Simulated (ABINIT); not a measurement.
# MgTe (Fm-3m): a self-consistent loop beyond G0W0, cycle by cycle

Wanted: G0W0 and self-consistent gaps of MgTe (Fm-3m), with the cost of the cycles.

Calculated with ABINIT 10.8.3; LDA and many-body steps on it, plane waves.

## Step 1: Set-up

The structure is cubic, space group Fm-3m (No. 225). Conventional cell: a = 5.945 Å, b = 5.945 Å, c = 5.945 Å, α = 90.00°, β = 90.00°, γ = 90.00°. Nearest to Mg lie 6 Te at 2.97 Å. Te has 6 Mg at 2.97 Å nearest. Farther neighbours and most contacts between anions are not listed.

Structure file:

```cif
data_structure
_symmetry_space_group_name_H-M 'Fm-3m'
_symmetry_Int_Tables_number 225
_cell_length_a 5.9448
_cell_length_b 5.9448
_cell_length_c 5.9448
_cell_angle_alpha 90.000
_cell_angle_beta 90.000
_cell_angle_gamma 90.000
_cell_volume 210.09
loop_
_atom_site_label
_atom_site_type_symbol
_atom_site_symmetry_multiplicity
_atom_site_Wyckoff_symbol
_atom_site_fract_x
_atom_site_fract_y
_atom_site_fract_z
_atom_site_occupancy
Mg1 Mg 4 a 0.00000 0.00000 0.00000 1
Te1 Te 4 b 0.50000 0.00000 0.00000 1
```

The cell and positions are those that the Materials Project relaxed with its own functionals (PBE, PBE+U or r2SCAN), kept fixed. This is not the form that MgTe usually takes at ambient conditions. Spin-orbit coupling is left out unless a step names it.

## Step 2: Empty states on the mesh, 4×4×4 mesh, 88 bands

This step: ABINIT 10.8.3; DFT, LDA, plane waves, norm-conserving pseudopotentials.

The sums over transitions need many empty states on a uniform mesh; this step solves for them.

Contents of run.abi:

```
acell 3*1.0 Angstrom
rprim 
  -0.000000000000 2.972395220000 2.972395220000
  2.972395220000 0.000000000000 2.972395220000
  2.972395220000 2.972395220000 0.000000000000
ntypat 2
znucl 12 52
natom 2
typat 1 2
xred 
  0.000000000000 0.000000000000 0.000000000000
  0.500000000000 0.500000000000 0.500000000000
pp_dirpath "pseudos"
pseudos "Mg.upf, Te.upf"
ecut 39
ngkpt 4 4 4
nshiftk 1
shiftk 0 0 0
kptopt 1
chksymbreak 0
iscf -2
irdden 1
istwfk *1
nband 88
nbdbuf 8
tolwfr 1e-09
nstep 60
prtvol 0
indata_prefix "in"
outdata_prefix "out"
tmpdata_prefix "tmp"
```

Command:

```console
> OMP_NUM_THREADS=1 mpirun -n 8 abinit run.abi > log
```

Numbers of over 12 decimals in the logs are rounded to 6 here.

Output:

```text
.Version 10.8.3 of ABINIT. v10.8.2 released Aug 2026.

 Symmetries : space group Fm -3 m (#225); Bravais cF (face-center cubic)
[... echo of the input left out ...]
== DATASET  1 ==================================================================
-   mpi_nproc: 8, omp_nthreads: 1 (-1 if OMP is not activated)

--- !DatasetInfo
iteration_state: {dtset: 1, }
dimensions: {natom: 2, nkpt: 8, mband: 88, nsppol: 1, nspinor: 1, nspden: 1, mpw: 4156, }
cutoff_energies: {ecut:  39.0, pawecutdg:  -1.0, }
[...]
2.22812    2.22812    2.23161    2.23161    2.23161    2.28008    2.28008    2.28008
   2.50029    2.56865    2.61846    2.61850    2.61853    2.68083    2.68137    2.68179
 prteigrs : prtvol=0 or 1, do not print more k-points.

== END DATASET(S) ==============================================================
================================================================================

 -outvars: echo values of variables after computation  --------
            nband          88
             nkpt           8
          spgroup         225
 [... the other variables as echoed above ...]

 Calculation completed.
```

The job ended after 9.9 s (8 MPI ranks of Arm Neoverse V1, shared host; peak memory 0.58 GiB; 79 s of CPU time).

This step gave:

```
gap                                                           : 0.3557 eV
k of the valence top                                          : 0, 0, 0
k of the conduction bottom                                    : 0.5, 0.5, 0
least direct gap                                              : 2.000 eV
k points computed                                             : 8
lowest point of the top converged band, above the valence top : 55.1795 eV
```

On this mesh the gap is 0.356 eV.

The density comes from a self-consistent run that is not shown.

## Step 3: Screening, 4×4×4 mesh, 80 bands, screening to 130.6 eV

The RPA dielectric matrix is built and inverted for each q.

This step: RPA screening on LDA, plane waves, norm-conserving pseudopotentials.

Edit run.abi of step 2 so:

```diff
@@ -20,10 +20,11 @@
 chksymbreak 0
-iscf -2
-irdden 1
 istwfk *1
-nband 88
-nbdbuf 8
-tolwfr 1e-09
-nstep 60
-prtvol 0
+occopt 1
+irdwfk 1
+optdriver 3
+nband 80
+ecuteps 4.8
+inclvkb 2
+awtr 1
+symchi 1
 indata_prefix "in"
```

Output:

```text
.Version 10.8.3 of ABINIT. v10.8.2 released Aug 2026.

 Symmetries : space group Fm -3 m (#225); Bravais cF (face-center cubic)
[... echo of the input left out ...]
== DATASET  1 ==================================================================
-   mpi_nproc: 8, omp_nthreads: 1 (-1 if OMP is not activated)

--- !DatasetInfo
iteration_state: {dtset: 1, }
dimensions: {natom: 2, nkpt: 8, mband: 80, nsppol: 1, nspinor: 1, nspden: 1, mpw: 4156, }
cutoff_energies: {ecut:  39.0, pawecutdg:  -1.0, }
electrons: {nelect:   3.40000000E+01, charge:   0.00000000E+00, occopt:   1.00000000E+00, tsmear:   1.00000000E-02, }

 SCREENING: Calculation of the susceptibility and dielectric matrices

 Based on a program developped by R.W. Godby, V. Olevano, G. Onida, and L. Reining.
 Incorporated in ABINIT by V. Olevano, G.-M. Rignanese, and M. Torrent.
.Using double precision arithmetic ; gwpc =  8

[... cell and pseudopotentials left out ...]
--------------------------------------------------------------------------------

 ==== K-mesh for the wavefunctions ====
 Number of points in the irreducible wedge :     8
[... list of points left out ...]
 Together with 48 symmetry operations and time-reversal symmetry
 yields    64 points in the full Brillouin Zone.

 ==== Q-mesh for the screening function ====
 Number of points in the irreducible wedge :     8
[... list of points left out ...]
 Together with 48 symmetry operations and time-reversal symmetry
 yields    64 points in the full Brillouin Zone.

 setmesh: FFT mesh size selected  =    30x   30x   30
          total number of points  =        27000

 vcoul_init : cutoff-mode = AUXILIARY_FUNCTION
 q-points for optical limit:   1
     1)      0.000010    0.000020    0.000030

- screening: taking advantage of time-reversal symmetry
- Maximum band index for partially occupied states nbvw = 17
- Remaining bands to be divided among processors   nbcw = 63
- Number of bands treated by each node ~7

 Number of electrons calculated from density =   34.0000; Expected =   34.0000
 average of density, n =  0.095925
 r_s =    1.3552
 omega_plasma =   29.8760 [eV]

 calculating chi0 at frequencies [eV] :
  1    0.000000E+00    0.000000E+00
  2    0.000000E+00    2.987596E+01

--------------------------------------------------------------------------------
  q-point number  1        q = ( 0.000000, 0.000000, 0.000000) [r.l.u.]
--------------------------------------------------------------------------------
[... chi0 elements left out ...]
 For q-point:  0.000010 0.000020 0.000030
  dielectric constant =  13.5595
  dielectric constant without local fields =  15.5287

  Average fulfillment of the sum rule on Im[epsilon] for q-point    1 :     44.30  [%]
[... wings left out ...]
  q-point number  2        q = ( 0.250000, 0.000000, 0.000000) [r.l.u.]
--------------------------------------------------------------------------------
[... chi0 elements left out ...]
  Average fulfillment of the sum rule on Im[epsilon] for q-point    2 :     54.61  [%]

 [... 6 further q-points ...]
```

Run time: 14 s. Hardware: 8 MPI ranks; peak memory 1.5 GiB.

This step gave:

```
ε∞ with local fields, on this mesh, along the program's q direction : 13.56
the same without local fields                                       : 15.53
plasma frequency                                                    : 29.88 eV
plane waves in the screening matrix                                 : 169
```

Local fields lower ε∞ by 13 %. On a Γ-centred mesh this coarse the value itself is usually too large, while a short band sum pulls it down.

## Step 4: G0W0

The self-energy is evaluated for the states that the input lists, and the levels follow from it, in one-shot runs by the linearised quasiparticle equation.

This step: G0W0 on LDA, plane waves, norm-conserving pseudopotentials.

Edit run.abi of step 3 so:

```diff
@@ -23,8 +23,17 @@
 irdwfk 1
-optdriver 3
+optdriver 4
 nband 80
+gwcalctyp 0
+ecutsigx 39
+symsigma 1
+nkptgw 2
+kptgw 
+  0.0000000000 0.0000000000 0.0000000000
+  0.5000000000 0.5000000000 0.0000000000
+bdgw 
+  15 21
+  16 19
 ecuteps 4.8
-inclvkb 2
-awtr 1
-symchi 1
+irdscr 1
+ppmodel 1
 indata_prefix "in"
```

Output:

```text
.Version 10.8.3 of ABINIT. v10.8.2 released Aug 2026.

 Symmetries : space group Fm -3 m (#225); Bravais cF (face-center cubic)
[... echo of the input left out ...]
== DATASET  1 ==================================================================
-   mpi_nproc: 8, omp_nthreads: 1 (-1 if OMP is not activated)

--- !DatasetInfo
iteration_state: {dtset: 1, }
dimensions: {natom: 2, nkpt: 8, mband: 80, nsppol: 1, nspinor: 1, nspden: 1, mpw: 4156, }
cutoff_energies: {ecut:  39.0, pawecutdg:  -1.0, }
electrons: {nelect:   3.40000000E+01, charge:   0.00000000E+00, occopt:   1.00000000E+00, tsmear:   1.00000000E-02, }

 SIGMA: Calculation of the GW corrections

 Based on a program developped by R.W. Godby, V. Olevano, G. Onida, and L. Reining.
 Incorporated in ABINIT by V. Olevano, G.-M. Rignanese, and M. Torrent.
.Using double precision arithmetic ; gwpc =  8

[... cell and pseudopotentials left out ...]
--------------------------------------------------------------------------------

 ==== K-mesh for the wavefunctions ====
 Number of points in the irreducible wedge :     8
[... list of points left out ...]
 Together with 48 symmetry operations and time-reversal symmetry
 yields    64 points in the full Brillouin Zone.

 ==== Q-mesh for screening function ====
 Number of points in the irreducible wedge :     8
[... list of points left out ...]
 Together with 48 symmetry operations and time-reversal symmetry
 yields    64 points in the full Brillouin Zone.

 vcoul_init : cutoff-mode = AUXILIARY_FUNCTION
 q-points for optical limit:   1
     1)      0.000010    0.000020    0.000030
 setmesh: FFT mesh size selected  =    45x   45x   45
          total number of points  =        91125

 Number of electrons calculated from density =   34.0000; Expected =   34.0000
 average of density, n =  0.095925
 r_s =    1.3552
 omega_plasma =   29.8760 [eV]

 === KS Band Gaps ===
  >>>> For spin  1
   Minimum direct gap =   2.0004 [eV], located at k-point      :   0.0000  0.0000  0.0000
   Fundamental gap    =   0.3557 [eV], Top of valence bands at :   0.0000  0.0000  0.0000
                                       Bottom of conduction at :   0.5000  0.5000  0.0000
 SIGMA fundamental parameters:
 PLASMON POLE MODEL  1
 number of plane-waves for SigmaX                 4111
 number of plane-waves for SigmaC and W            169
 number of plane-waves for wavefunctions          4111
 number of bands                                    80
 number of independent spin polarizations            1
 number of spinorial components                      1
 number of k-points in IBZ                           8
 number of q-points in IBZ                           8
 number of symmetry operations                      48
 number of k-points in BZ                           64
 number of q-points in BZ                           64
 number of frequencies for dSigma/dE                 9
 frequency step for dSigma/dE [eV]                0.25
 number of omega for Sigma on real axis              0
 max omega for Sigma on real axis  [eV]           0.00
 zcut for avoiding poles [eV]                     0.10

 EPSILON^-1 parameters (SCR file):
 dimension of the eps^-1 matrix on file            169
 dimension of the eps^-1 matrix used               169
 number of plane-waves for wavefunctions          4111
 number of bands                                    80
 number of q-points in IBZ                           8
 number of frequencies                               2
 number of real frequencies                          1
 number of imag frequencies                          1

 matrix elements of self-energy operator (all in [eV])

 Perturbative Calculation

--- !SelfEnergy_ee
iteration_state: {dtset: 1, }
kpoint     : [   0.000,    0.000,    0.000, ]
spin       : 1
KS_gap     :    2.000
QP_gap     :    3.083
Delta_QP_KS:    1.082
data: !SigmaeeData |
     Band     E0 <VxcDFT>   SigX SigC(E0)      Z dSigC/dE  Sig(E)    E-E0       E
       15   5.424 -13.278 -14.991   1.397   0.794  -0.260 -13.528  -0.250   5.173
       16   5.424 -13.278 -14.991   1.397   0.794  -0.260 -13.528  -0.250   5.173
       17   5.424 -13.278 -14.991   1.397   0.794  -0.260 -13.528  -0.250   5.173
       18   7.424 -12.181  -7.475  -3.673   0.806  -0.241 -11.349   0.832   8.256
       19  11.498  -9.045  -4.337  -4.210   0.802  -0.248  -8.646   0.400  11.898
       20  11.498  -9.045  -4.337  -4.210   0.802  -0.248  -8.646   0.400  11.898
       21  11.498  -9.045  -4.337  -4.210   0.802  -0.248  -8.646   0.400  11.898

--- !SelfEnergy_ee
iteration_state: {dtset: 1, }
kpoint     : [   0.500,    0.500,    0.000, ]
spin       : 1
KS_gap     :    2.163
QP_gap     :    3.069
Delta_QP_KS:    0.906
data: !SigmaeeData |
     Band     E0 <VxcDFT>   SigX SigC(E0)      Z dSigC/dE  Sig(E)    E-E0       E
       16   3.617 -11.998 -14.351   1.800   0.785  -0.275 -12.432  -0.434   3.183
       17   3.617 -11.998 -14.351   1.800   0.785  -0.275 -12.432  -0.434   3.183
       18   5.780 -10.268  -6.452  -3.228   0.803  -0.245  -9.796   0.472   6.251
       19   8.541  -8.367  -4.271  -3.757   0.810  -0.235  -8.093   0.274   8.815

== END DATASET(S) ==============================================================
================================================================================

 -outvars: echo values of variables after computation  --------
           etotal      0.0000000000E+00
            nband          80
             nkpt           8
          spgroup         225
 [... the other variables as echoed above ...]

 Calculation completed.
```

The job ended after 5 s (8 MPI ranks; peak memory 1.6 GiB; 39 s of CPU time).

This step gave:

| Property | Result |
| --- | --- |
| G0W0 gap on the points computed | 1.078 eV |
| starting gap on the mesh | 0.3557 eV |
| k of the valence top | 0, 0, 0 |
| k of the conduction bottom | 0.5, 0.5, 0 |
| Z at the valence top | 0.794 |
| Z at the conduction bottom | 0.803 |
| least direct G0W0 gap on the computed points | 3.068 eV |

The gap on the mesh goes from 0.36 eV to 1.08 eV, a correction of +0.72 eV.

## Step 5: evGW0, cycle 1

This step: evGW0 on LDA, plane waves, norm-conserving pseudopotentials.

Edit run.abi of step 4 so:

```diff
@@ -25,12 +25,24 @@
 nband 80
-gwcalctyp 0
+gwcalctyp 10
 ecutsigx 39
 symsigma 1
-nkptgw 2
+nkptgw 8
 kptgw 
   0.0000000000 0.0000000000 0.0000000000
+  0.2500000000 0.0000000000 0.0000000000
+  0.5000000000 0.0000000000 0.0000000000
+  0.2500000000 0.2500000000 0.0000000000
+  0.5000000000 0.2500000000 0.0000000000
+  -0.2500000000 0.2500000000 0.0000000000
   0.5000000000 0.5000000000 0.0000000000
+  -0.2500000000 0.5000000000 0.2500000000
 bdgw 
-  15 21
-  16 19
+  15 27
+  15 27
+  15 27
+  15 27
+  15 27
+  15 27
+  15 27
+  15 27
 ecuteps 4.8
```

Output:

```text
.Version 10.8.3 of ABINIT. v10.8.2 released Aug 2026.

 Symmetries : space group Fm -3 m (#225); Bravais cF (face-center cubic)
[... echo of the input left out ...]
== DATASET  1 ==================================================================
-   mpi_nproc: 8, omp_nthreads: 1 (-1 if OMP is not activated)

--- !DatasetInfo
iteration_state: {dtset: 1, }
dimensions: {natom: 2, nkpt: 8, mband: 80, nsppol: 1, nspinor: 1, nspden: 1, mpw: 4156, }
cutoff_energies: {ecut:  39.0, pawecutdg:  -1.0, }
electrons: {nelect:   3.40000000E+01, charge:   0.00000000E+00, occopt:   1.00000000E+00, tsmear:   1.00000000E-02, }

 SIGMA: Calculation of the GW corrections

 Based on a program developped by R.W. Godby, V. Olevano, G. Onida, and L. Reining.
 Incorporated in ABINIT by V. Olevano, G.-M. Rignanese, and M. Torrent.
.Using double precision arithmetic ; gwpc =  8

[... cell and pseudopotentials left out ...]
--------------------------------------------------------------------------------

 ==== K-mesh for the wavefunctions ====
 Number of points in the irreducible wedge :     8
[... list of points left out ...]
 Together with 48 symmetry operations and time-reversal symmetry
 yields    64 points in the full Brillouin Zone.

 ==== Q-mesh for screening function ====
 Number of points in the irreducible wedge :     8
[... list of points left out ...]
 Together with 48 symmetry operations and time-reversal symmetry
 yields    64 points in the full Brillouin Zone.

 vcoul_init : cutoff-mode = AUXILIARY_FUNCTION
 q-points for optical limit:   1
     1)      0.000010    0.000020    0.000030
 setmesh: FFT mesh size selected  =    45x   45x   45
          total number of points  =        91125

 Number of electrons calculated from density =   34.0000; Expected =   34.0000
[...]
spin       : 1
KS_gap     :    2.163
QP_gap     :    3.069
Delta_QP_KS:    0.906
data: !SigmaeeData |
     Band     E_DFT   <VxcDFT>   E(N-1)  <Hhartree>   SigX  SigC[E(N-1)]    Z     dSigC/dE  Sig[E(N)]  DeltaE  E(N)_pert E(N)_diago
[...]
--- !SelfEnergy_ee
iteration_state: {dtset: 1, }
kpoint     : [  -0.250,    0.500,    0.250, ]
spin       : 1
KS_gap     :    5.951
QP_gap     :    6.945
Delta_QP_KS:    0.994
data: !SigmaeeData |
     Band     E_DFT   <VxcDFT>   E(N-1)  <Hhartree>   SigX  SigC[E(N-1)]    Z     dSigC/dE  Sig[E(N)]  DeltaE  E(N)_pert E(N)_diago
[...]
26    20.153    -8.126    20.153    28.280    -1.750    -6.085     0.727    -0.376    -7.915     0.212    20.365    20.553
       27    20.293   -10.781    20.293    31.074    -3.954    -6.153     0.712    -0.404   -10.301     0.481    20.773    20.967

 New Fermi energy :        2.108569E-01 Ha ,    5.737708E+00 eV

 === QP Band Gaps ===
  >>>> For spin  1
   Minimum direct gap =   3.3038 [eV], located at k-point      :   0.5000  0.5000  0.0000
   Fundamental gap    =   1.2589 [eV], Top of valence bands at :   0.0000  0.0000  0.0000
                                       Bottom of conduction at :   0.5000  0.5000  0.0000

 writing QP data on file : out_QPS

 Convergence of QP corrections
 >>>>> For spin  1 <<<<<
.  kptgw no:  1; Maximum DeltaE = (   0.000   0.000) for band index:  4
.  kptgw no:  2; Maximum DeltaE = (   0.400   0.000) for band index:  7
.  kptgw no:  3; Maximum DeltaE = (   0.741   0.000) for band index:  8
[...]
.  kptgw no:  7; Maximum DeltaE = (   0.520   0.000) for band index:  8
.  kptgw no:  8; Maximum DeltaE = (   0.827   0.002) for band index:  9

== END DATASET(S) ==============================================================
================================================================================

 -outvars: echo values of variables after computation  --------
           etotal      0.0000000000E+00
            nband          80
             nkpt           8
          spgroup         225
 [... the other variables as echoed above ...]

 Calculation completed.
```

Run time: 45 s. Hardware: 8 MPI ranks; peak memory 2.6 GiB.

This step gave:

```
quasiparticle gap on the mesh                         : 1.259 eV
gap of the density functional on the mesh             : 0.3557 eV
k of the valence top                                  : 0, 0, 0
k of the conduction bottom                            : 0.5, 0.5, 0
Z at the valence top                                  : 0.794
Z at the conduction bottom                            : 0.803
least direct quasiparticle gap on the computed points : 3.304 eV
```

Against G0W0 in ABINIT (4×4×4 mesh, 80 bands, screening to 130.6 eV, Godby-Needs plasmon pole), the gap moves by +0.181 eV. This first cycle still uses the starting levels; it takes the full correction, at all points of the mesh, and its linearised value is 1.078 eV.

## Step 6: evGW0, cycle 2

The corrected levels of the last cycle go back in.

Edit run.abi of step 5 so:

```diff
@@ -50,2 +50,3 @@
 ppmodel 1
+irdqps 1
 indata_prefix "in"
```

Output:

```text
.Version 10.8.3 of ABINIT. v10.8.2 released Aug 2026.

 Symmetries : space group Fm -3 m (#225); Bravais cF (face-center cubic)
[... echo of the input left out ...]
== DATASET  1 ==================================================================
-   mpi_nproc: 8, omp_nthreads: 1 (-1 if OMP is not activated)

--- !DatasetInfo
iteration_state: {dtset: 1, }
dimensions: {natom: 2, nkpt: 8, mband: 80, nsppol: 1, nspinor: 1, nspden: 1, mpw: 4156, }
cutoff_energies: {ecut:  39.0, pawecutdg:  -1.0, }
[...]
.  kptgw no:  3; Maximum DeltaE = (  -0.046   0.001) for band index:  1
[...]
.  kptgw no:  7; Maximum DeltaE = (  -0.075   0.005) for band index: 13
.  kptgw no:  8; Maximum DeltaE = (  -0.094   0.002) for band index:  8

== END DATASET(S) ==============================================================
================================================================================

 -outvars: echo values of variables after computation  --------
           etotal      0.0000000000E+00
            nband          80
             nkpt           8
          spgroup         225
 [... the other variables as echoed above ...]

 Calculation completed.
```

The job ended after 45 s (8 MPI ranks; peak memory 2.6 GiB; 6 min of CPU time).

This step gave:

```yaml
quasiparticle_gap_on_the_mesh: 1.166 eV
gap_of_the_density_functional_on_the_mesh: 0.3557 eV
k_of_the_valence_top: 0, 0, 0
k_of_the_conduction_bottom: 0.5, 0.5, 0
least_direct_quasiparticle_gap_on_the_computed_points: 3.176 eV
```

Against the cycle before, the gap moves by −0.093 eV.

(Part 1 of 3 ends here.)

[Paths, hosts, dates, memory and timing lines, banners, echoed tables and standing remarks are left out of the program output.]

[Logs are printed without paths, hosts, clocks, repeated set-up lines and the standing remarks that a program may print on its own settings, such as how far it seeks lower states.]

[Runs of the session that timed out or met a known fault of the program may be left out.]

[Hosts, paths, dates, database ids (printed as entryN), source tags and the programs' standing remarks are cut or masked in the printed files.]

[G0W0 gaps are taken among the corrected bands and points alone; a level outside them can change the order at an edge.]

[Where the unnamed code stands beside ABINIT at settings called matched, ABINIT's density can come from a denser mesh and the files from another edition; pairs whose starting gaps differed by over 0.03 eV were left out, so agreement reads better than it is.]
